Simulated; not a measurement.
# Charge state +1 of V_O-H in LuAsO4 (I4_1/amd)

How does the lattice of LuAsO4 (I4_1/amd) respond to V_O-H at charge +1, and which states lie at the filling edge? The model is a cell of 24 host atoms with 1 O taken out and 1 H put in.

Main program and level: unnamed code; plane-wave PAW DFT, LDA; relaxation and single points of a defect supercell at fixed charge in a uniform background.

This is a report of a sequence of runs, with most program output left out.

**1. The starting structure**

The cell holds 24 atoms: 4 Lu, 4 As, 15 O and 1 H. Cell: a = 6.870 Å, b = 6.870 Å, c = 6.169 Å, α = 90.0°, β = 90.0°, γ = 90.0°. It derives from LuAsO4 (space group I4_1/amd). Nearest the centre at fractional (0.184, 0.500, 0.570): H24 at 0.01 Å, As5 at 1.68 Å, Lu2 at 2.21 Å, Lu3 at 2.34 Å, O12 at 2.53 Å, O22 at 2.57 Å, O20 at 2.85 Å, O18 at 2.85 Å. The cell carries charge +1.

The host's dielectric constants go in as inputs: (3.56, 3.56, 4.07) for the electrons alone, (9.12, 9.12, 10.40) with the ions, computed on the host (DFPT, PBEsol, on the LDA cell), and a cell off the functional's own equilibrium shifts the ionic part.

The cell's shortest repeat is 6.2 Å.

**2. Relaxing the atoms, LDA**

The atoms start from small random displacements, which break the site symmetry. Forces are taken at one point at (¼, ¼, ¼). The cell holds 1 electron fewer than the neutral one, with a uniform background that keeps it neutral on the whole.

File qp1.relax/input.yaml:

```yaml
crystal:
  lattice:
    - [6.86963235, 0.0, 0.0]
    - [0.0, 6.86963235, 0.0]
    - [0.0, 0.0, 6.16900656]
  atoms:
    - { symbol: Lu, position: [0.0, 0.0, 0.0] }
    - { symbol: Lu, position: [0.5, 0.5, 0.5] }
    - { symbol: Lu, position: [0.0, 0.5, 0.25] }
    - { symbol: Lu, position: [0.5, 0.0, 0.75] }
    - { symbol: As, position: [0.0, 0.5, 0.75] }
    - { symbol: As, position: [0.5, 0.0, 0.25] }
    - { symbol: As, position: [0.0, 0.0, 0.5] }
    - { symbol: As, position: [0.5, 0.5, 0.0] }
    - { symbol: O, position: [0.0, 0.18394508, 0.31995987] }
    - { symbol: O, position: [0.5, 0.68394508, 0.81995987] }
    - { symbol: O, position: [0.31605492, 0.0, 0.06995987] }
    - { symbol: O, position: [0.81605492, 0.5, 0.56995987] }
    - { symbol: O, position: [0.18394508, 0.5, 0.56995987] }
    - { symbol: O, position: [0.68394508, 0.0, 0.06995987] }
    - { symbol: O, position: [0.0, 0.81605492, 0.31995987] }
    - { symbol: O, position: [0.5, 0.31605492, 0.81995987] }
    - { symbol: O, position: [0.18394508, 0.0, 0.68004013] }
    - { symbol: O, position: [0.68394508, 0.5, 0.18004013] }
    - { symbol: O, position: [0.0, 0.31605492, 0.93004013] }
    - { symbol: O, position: [0.5, 0.81605492, 0.43004013] }
    - { symbol: O, position: [0.0, 0.68394508, 0.93004013] }
    - { symbol: O, position: [0.5, 0.18394508, 0.43004013] }
    - { symbol: O, position: [0.31605492, 0.5, 0.18004013] }
    - { symbol: O, position: [0.81605492, 0.0, 0.68004013] }
  supercell: [1, 1, 1]
  defects:
    - { vacancy: 12 }
    - { interstitial: { symbol: H, position: [0.184974, 0.5, 0.569797] } }
total_charge: 1
basis:
  ecutwfc: 420
  xc_grid: 2
hamiltonian:
  xc: lda
  pseudopotentials: { kind: paw, paw: { folder: soft_1 }, xc_functional: pbe }
kpoints:
  mp_grid: { grid: [1, 1, 1], shift: [0.25, 0.25, 0.25] }
scf:
  occupations: { method: fixed }
  max_iter: 60
output:
  forces: true
  charged_corrections:
    epsilon: [3.56, 3.56, 4.07]
    static_epsilon: [9.12, 9.12, 10.4]
    defect_position: [0.183945, 0.5, 0.56996]
relax:
  f_tol: 0.02
  max_steps: 80
  random_displacement: { seed: 1871 }
checkpoint:
  write: "../qp1.relax.run"
  compress: false
  write_wavefunctions: true
  write_every: 100000
```

Command:

```bash
dft run input.yaml --threads 4 --pin off --max-ram 15073MiB --backend cpu --events-out ev --progress --plain --runs-dir out
```

Elapsed: 19 s, on 4 threads of Arm Neoverse V2, shared host; peak memory 0.6 GiB; 70 s of CPU time.

Relaxation path:

| step | energy less that of the first step (eV) | largest force component (eV/Å) |
| --- | --- | --- |
| 1 | 0.0000 | 4.6192 |
| 2 | -1.4117 | 1.8111 |
| 3 | -1.7706 | 0.4056 |
| 4 | -1.8045 | 0.1323 |
| 5 | -1.8077 | 0.1250 |
| 6 | -1.8102 | 0.0553 |
| 7 | -1.8107 | 0.0224 |
| 8 | -1.8109 | 0.0095 |
| 9 | -1.8109 | 0.0045 |

The atoms that moved most (Å, from the sites as typed, ahead of the random displacement, the mean shift of all atoms taken out):

| atom | dx | dy | dz | length |
| --- | --- | --- | --- | --- |
| H24 | 0.043 | 0.179 | 0.315 | 0.365 |
| Lu2 | 0.165 | -0.020 | -0.027 | 0.169 |
| O15 | -0.153 | 0.012 | -0.044 | 0.159 |
| O12 | 0.117 | -0.022 | -0.093 | 0.151 |
| Lu3 | -0.081 | 0.001 | -0.125 | 0.149 |
| O20 | -0.117 | 0.015 | -0.014 | 0.119 |
| O10 | -0.108 | -0.042 | -0.027 | 0.119 |
| As8 | -0.110 | -0.023 | 0.004 | 0.113 |

The relaxed structure:

```xyz
24
Lattice="6.8696 0.0000 0.0000 0.0000 6.8696 0.0000 0.0000 0.0000 6.1690" Properties=species:S:1:pos:R:3 pbc="T T T"
Lu    0.0133    0.0247   -0.0016
Lu    3.5912    3.4263    3.0568
Lu   -0.0898    3.4470    1.4166
Lu    3.4362   -0.0052    4.6310
As    0.0116    3.4828    4.6186
As    3.4413   -0.0036    1.5463
As    0.0081    0.0118    3.0804
As    3.3155    3.4238    0.0038
O     0.0657    1.3030    1.9857
O     3.3182    4.6682    5.0311
O     2.1807   -0.0161    0.4317
O     5.7144    3.4241    3.4223
O     4.7112    0.0259    0.4374
O     0.0422    5.5858    1.9933
O     3.2733    2.1949    5.0139
O     1.2590   -0.0341    4.2070
O     4.6479    3.3834    1.0384
O     0.0351    2.1931    5.6753
O     3.4622    5.5855    2.6507
O    -0.1258    4.7254    5.7227
O     3.4143    1.2667    2.6619
O     2.1176    3.4528    1.2115
O     5.6034    0.0402    4.1780
H     1.3050    3.6258    3.8297
```

The largest force component ends at 0.0045 eV/Å, within the tolerance of 0.02 eV/Å. The energy fell by 1.81 eV, counted from the randomly displaced start.

Neighbours of the ideal centre at the end:

| atom | distance (Å) |
| --- | --- |
| H24 | 0.370 |
| As5 | 1.669 |
| Lu2 | 2.372 |
| O12 | 2.421 |
| O22 | 2.458 |
| Lu3 | 2.498 |
| O18 | 2.777 |
| O15 | 2.796 |
| O10 | 2.835 |

Neighbours of the added atoms: H24: As5 1.52, Lu2 2.42, O12 2.50 Å.

**3. Single point**

The relaxed structure is kept and the sampling changed to a 2×2×2 shifted mesh. This run also reports how far each state near the gap is spread.

The sampling is now a 2×2×2 shifted mesh.

File qp1.point/input.yaml:

```yaml
crystal:
  checkpoint: "../qp1.relax.run"
  host: checkpoint
total_charge: 1
basis:
  ecutwfc: 420
  xc_grid: 2
hamiltonian:
  xc: lda
  pseudopotentials: { kind: paw, paw: { folder: soft_1 }, xc_functional: pbe }
kpoints:
  mp_grid: { grid: [2, 2, 2], shift: [0.5, 0.5, 0.5] }
scf:
  occupations: { method: fermi_dirac, width: 0.01 }
  max_iter: 60
output:
  forces: true
  eigenvalues: true
  charged_corrections:
    epsilon: [3.56, 3.56, 4.07]
    static_epsilon: [9.12, 9.12, 10.4]
    defect_position: [0.183945, 0.5, 0.56996]
  eigenstates: { localisation: true }
  populations: true
  band_densities: [{ bands: [v1, v1] }, { bands: [c1, c1] }]
  write_density: true
  write_potential: true
  volumetric_format: npy
  elf: true
checkpoint:
  write: "../qp1.point.run"
  compress: false
  write_wavefunctions: false
  write_every: 100000
```

Run time: 16 s. Hardware: 4 threads; peak memory 1.1 GiB; 60 s of CPU time.

Under LDA at a 2×2×2 shifted mesh the largest force component on this structure is 0.07 eV/Å.

From eigenstates.tsv, first k-point; energies on the run's zero. The participation number counts the atoms that a state is spread over, of 24; bands count from 0.

| spin | band | energy (eV) | occupation | participation | largest share on | share |
| --- | --- | --- | --- | --- | --- | --- |
| both | 119 | 7.810 | 2.00 | 11.8 | Lu4 | 0.15 |
| both | 120 | 7.903 | 2.00 | 15.2 | O14 | 0.12 |
| both | 121 | 7.952 | 2.00 | 14.0 | O19 | 0.12 |
| both | 122 | 8.055 | 2.00 | 12.4 | O13 | 0.13 |
| both | 123 | 8.135 | 2.00 | 10.2 | O11 | 0.16 |
| both | 124 | 8.208 | 2.00 | 9.9 | O11 | 0.16 |
| both | 125 | 12.303 | 0.00 | 8.8 | H24 | 0.24 |
| both | 126 | 13.221 | 0.00 | 17.5 | As8 | 0.12 |
| both | 127 | 13.562 | 0.00 | 17.7 | As7 | 0.12 |
| both | 128 | 14.058 | 0.00 | 15.5 | As5 | 0.11 |
| both | 129 | 14.257 | 0.00 | 17.1 | As7 | 0.12 |

Under LDA at the first k-point of a 2×2×2 shifted mesh, the highest filled state is spread over 10 of 24 atoms, and the lowest empty one, 4.10 eV above it, is spread over 9 of 24 atoms.

Löwdin populations of the atoms near the centre, and their excess over far atoms of the same element, which can also hold differences between inequivalent host sites (the log counts sites from 0):

| atom | distance from the centre (Å) | electrons | excess |
| --- | --- | --- | --- |
| H24 | 0.37 | 1.024 | - |
| As5 | 1.67 | 13.272 | 0.189 |
| Lu2 | 2.37 | 23.941 | -0.021 |
| O12 | 2.42 | 6.600 | -0.038 |
| O22 | 2.46 | 6.640 | 0.002 |
| Lu3 | 2.50 | 23.976 | 0.015 |
| O18 | 2.78 | 6.615 | -0.023 |
| O15 | 2.80 | 6.637 | -0.001 |

Smooth density of the highest filled band in the ac plane at fractional y = 0.500, through the centre, with atoms of Lu and As and O and H within 0.45 Å of it.

Ten steps, logarithmic in the rise over the least value, from '_' (0.00 × 1e-2 Å⁻³) to '@' (3.36 × 1e-2 Å⁻³), each cell a mean:
```
__________________..__________________
______________________________________
____________________..________________
..________________....______________..
......________________________....__..
__....____________________..::--::____
________________..--==::__..--++==::__
______________..--##%%**....::++**++..
______________..++@@@@**..__..==**==..
________________--**##--______..::::__
__________......__....________________
++::____..==++==..____..::::..____--++
@@++..__--**%%**::____::++++::__..++@@
%%++....==####++::....--**##--____==%%
==::..::==**++::....__..**##--..__..--
______..--====::....__..--==::________
________....::....::..........________
```
Columns run along a (6.9 Å), rows up along c (6.2 Å). Atoms in or near the plane, at fractional coordinates: Lu at (0.52, 0.50), Lu at (0.99, 0.23), As at (0.00, 0.75), As at (0.48, 0.00), O at (0.83, 0.55), O at (0.68, 0.17), O at (0.31, 0.20), H at (0.19, 0.62).

Smooth density of the lowest empty band in the ac plane at fractional y = 0.500, through the centre, with atoms of Lu and As and O and H within 0.45 Å of it.

Values in Å⁻³, 9 rows by 16 columns, each cell a mean:
```
0.01 0.01 0.01 0.01 0.01 0.02 0.04 0.01 0.01 0.01 0.01 0.00 0.00 0.00 0.00 0.00
0.03 0.12 0.08 0.02 0.00 0.00 0.00 0.00 0.00 0.00 0.00 0.00 0.00 0.01 0.03 0.03
0.00 0.14 0.06 0.03 0.04 0.03 0.02 0.00 0.00 0.01 0.00 0.00 0.00 0.01 0.02 0.03
0.06 0.03 0.05 0.17 0.16 0.13 0.08 0.02 0.04 0.02 0.01 0.01 0.03 0.18 0.13 0.02
0.01 0.02 0.06 0.11 0.13 0.12 0.07 0.02 0.05 0.06 0.09 0.04 0.05 0.05 0.02 0.01
0.01 0.04 0.05 0.05 0.04 0.03 0.01 0.02 0.03 0.01 0.03 0.02 0.02 0.01 0.01 0.00
0.01 0.01 0.01 0.01 0.00 0.02 0.02 0.01 0.01 0.01 0.01 0.01 0.01 0.01 0.01 0.01
0.01 0.01 0.00 0.00 0.02 0.05 0.02 0.01 0.01 0.01 0.06 0.02 0.00 0.01 0.03 0.03
0.00 0.00 0.00 0.00 0.00 0.02 0.04 0.00 0.00 0.01 0.01 0.00 0.00 0.00 0.01 0.01
```
Columns run along a (6.9 Å), rows up along c (6.2 Å). Atoms in or near the plane, at fractional coordinates: Lu at (0.52, 0.50), Lu at (0.99, 0.23), As at (0.00, 0.75), As at (0.48, 0.00), O at (0.83, 0.55), O at (0.68, 0.17), O at (0.31, 0.20), H at (0.19, 0.62).

Valence density in the ac plane at fractional y = 0.500, through the centre, with atoms of Lu and As and O and H within 0.45 Å of it. It is the smooth field of the valence electrons, not physical close to the nuclei.

Ten steps, logarithmic in the rise over the least value, from '0' (0 e/Å³) to '9' (36 e/Å³), each cell a mean:
```
1000000278620000001
2100000134310000011
5310000011100000024
9621000001000000138
9621100000000001238
5322200011110023334
1122200135541135542
1011100258973246642
0000000269973134531
0000000147862112211
3200001123431000123
7520123211112210257
9731355410124431369
9632466421236642269
6411355422245642146
2100123356533321012
0000001389732100000
```
Columns run along a (6.9 Å), rows up along c (6.2 Å). Atoms in or near the plane, at fractional coordinates: Lu at (0.52, 0.50), Lu at (0.99, 0.23), As at (0.00, 0.75), As at (0.48, 0.00), O at (0.83, 0.55), O at (0.68, 0.17), O at (0.31, 0.20), H at (0.19, 0.62).

**4. Single point**

The energy is taken again at a 2×2×2 shifted mesh, on the same structure.

File qp1.s4/input.yaml:

```yaml
crystal:
  checkpoint: "../qp1.relax.run"
  host: checkpoint
total_charge: 1
basis:
  ecutwfc: 420
  xc_grid: 2
hamiltonian:
  xc: lda
  pseudopotentials: { kind: paw, paw: { folder: soft_1 }, xc_functional: pbe }
kpoints:
  mp_grid: { grid: [2, 2, 2], shift: [0.5, 0.5, 0.5] }
scf:
  occupations: { method: fermi_dirac, width: 0.01 }
  max_iter: 60
  eigensolver: { kind: davidson }
output:
  forces: true
  eigenvalues: true
  charged_corrections:
    epsilon: [3.56, 3.56, 4.07]
    static_epsilon: [9.12, 9.12, 10.4]
    defect_position: [0.183945, 0.5, 0.56996]
checkpoint:
  write: "../qp1.s4.run"
  compress: false
  write_wavefunctions: false
  write_every: 100000
```

The job ended after 22 s (4 threads; peak memory 1.2 GiB; 86 s of CPU time).

Under LDA at a 2×2×2 shifted mesh the largest force component on this structure is 0.07 eV/Å. Filled and empty levels lie 4.08 eV apart.

**5. Single point on the relaxed structure**

qp1.s5/input.yaml, as its differences from qp1.s4/input.yaml of step 4:

```diff
@@ -15,3 +15,3 @@
   max_iter: 60
-  eigensolver: { kind: davidson }
+  mixing: { algorithm: broyden }
 output:
@@ -24,3 +24,3 @@
 checkpoint:
-  write: "../qp1.s4.run"
+  write: "../qp1.s5.run"
   compress: false
```

Elapsed: 15 s, on 4 threads; peak memory 1.1 GiB; 59 s of CPU time.

Under LDA at a 2×2×2 shifted mesh the largest force component on this structure is 0.07 eV/Å. Filled and empty levels lie 4.08 eV apart.

**6. A series in threads**

qp1.s0/input.yaml, as its differences from qp1.s5/input.yaml of step 5:

```diff
@@ -15,3 +15,2 @@
   max_iter: 60
-  mixing: { algorithm: broyden }
 output:
@@ -24,3 +23,3 @@
 checkpoint:
-  write: "../qp1.s5.run"
+  write: "../qp1.s0.run"
   compress: false
```

Single points on the same structure, on Arm Neoverse V2, shared host:

| setting | threads | energy less the last (eV) | largest force (eV/Å) | SCF cycles | time | peak memory (GiB) |
| --- | --- | --- | --- | --- | --- | --- |
| 1 | 1 | 0.0000 | 0.068 | 14 | 50 s | 0.61 |
| 2 | 2 | 0.0000 | 0.068 | 14 | 26 s | 0.76 |
| 4 | 4 | 0.0000 | 0.068 | 14 | 14 s | 1.1 |
| 8 | 4 | 0.0000 | 0.068 | 14 | 14 s | 1.1 |

From the caveats of place-levels on the LDA run of this state at a 2×2×2 shifted mesh, each cut to its opening words:

- charge +1: it parts from the run at its places by a charge that spreads by about 1.8 Å along one vector (1.2 Å or more is wide), by its potential at epsilon [3.56, 3.56, [...]
- charge +1: its alignment with the host at atomic sites is doubtful: the mean over the far sites moves by +0.1206 eV from their farther parts to their nearer, more than [...]
- charge +1: the far atoms show a dipole or second moment of the defect's charge, for which the correction takes or leaves out 0.096 eV: further moments aren't read, and [...]
- charge +1: its displacements don't fall off away from the defect: farther atoms stand 0.05 Å off the host's places

**7. Results**

```json
{"charge": "+1", "total moment": "none, the run has no spin polarisation", "energy gained in the first finished relaxation of this state as set up": "1.81 eV, from the start as set up", "largest displacement from the places given at the start": "0.37 Å", "atoms nearest to the centre": "H 0.37, As 1.67, Lu 2.37, O 2.42, O 2.46, Lu 2.50 Å", "highest filled state at the first k-point": "spread over 10 of 24 atoms", "lowest empty state at the first k-point": "4.10 eV above it, spread over 9 of 24 atoms"}
```

At charge +1 the cell relaxes by 1.81 eV from its start (a figure that depends in part on that start) in its first finished relaxation; after the last one (LDA) atoms stand up to 0.37 Å from the places given at the start; at the first k-point the highest filled state is spread over 10 of 24 atoms and the lowest empty one lies 4.10 eV above it. place-levels (LDA) holds charge +1 at 0 μB, and puts (+2/+1) at 0.00 eV (with band filling) and (+1/0) at 3.04 eV above the valence top, with a gap of 3.96 eV. The energy fell by 1.811 eV from the randomly displaced start; against the sites as typed, H24 ends farthest off, by 0.37 Å, once the mean shift is taken out. Against a neutral run at the same places, place-levels reads the difference in charge as wide (1.75 Å where it is widest against the cell, wide from 1.19 Å); the carrier so read can be that of either run. Keep in mind: the images are only 6.2 Å apart; LDA makes the gap too small and tends to spread out bound carriers; spin–orbit coupling, which can matter with heavy atoms, is left out.

[Logs are printed without paths, hosts, clocks, repeated set-up lines and the standing remarks that a program may print on its own settings, such as how far it seeks lower states.]

[Hosts, paths, dates, database ids (printed as entryN), source tags and the programs' standing remarks are cut or masked in the printed files.]

[A defect's name tells the site on which it was built; relaxed atoms can leave that site.]

[For some hosts the program warned that the k-mesh of the response run may be too coarse for force constants and the static dielectric constant; such warnings are not shown here.]
